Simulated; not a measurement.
## Collinear magnetic orders of hypothetical AlCr3

It takes space group Fm-3m (No. 225, cubic). Conventional cell: a = 5.692 Å, b = 5.692 Å, c = 5.692 Å, α = 90.00°, β = 90.00°, γ = 90.00°. Nearest to Al lie 8 Cr at 2.46 Å. Nearest to Cr lie 8 Cr at 2.46 Å. Nearest to Cr lie 4 Al at 2.46 Å and 4 Cr at 2.46 Å. Farther neighbours are not listed.

- method: LDA; plane-wave spin-polarised DFT, collinear, default PAW files, self-consistent single point (and 2 further levels or steps)
- program: unnamed code
- settings of one run: cutoff 420 eV, 10×10×10 k-mesh, Fermi-Dirac occupations, smearing width 0.1 eV, search for lower states off, start orbitals atoms, PAW set soft 2
- cost: 4 runs, 61 s in all on 2 threads of Arm Neoverse V1, shared host (the runs of this entry)
- notes: The program’s warnings: seeded moment not kept. Functional: LDA. The program’s own search for lower states was off in the run that this rests on. The compound is invented; its stability against other structures was not tested.
- lowest state found: non-magnetic
- starts that kept a moment: 0 of 2

None of the 2 starts keeps a moment, so these runs find no magnetism at this level; orders in larger cells may still exist. The runs' energies spread over under 0.001 meV an atom. Over both relaxations the volume changed by -12.4 %.

[Hosts, paths, dates, database ids (printed as entryN), source tags and the programs' standing remarks are cut or masked in the printed files.]

[Where a cell is said to come from a database of computed structures, the database is the Materials Project.]
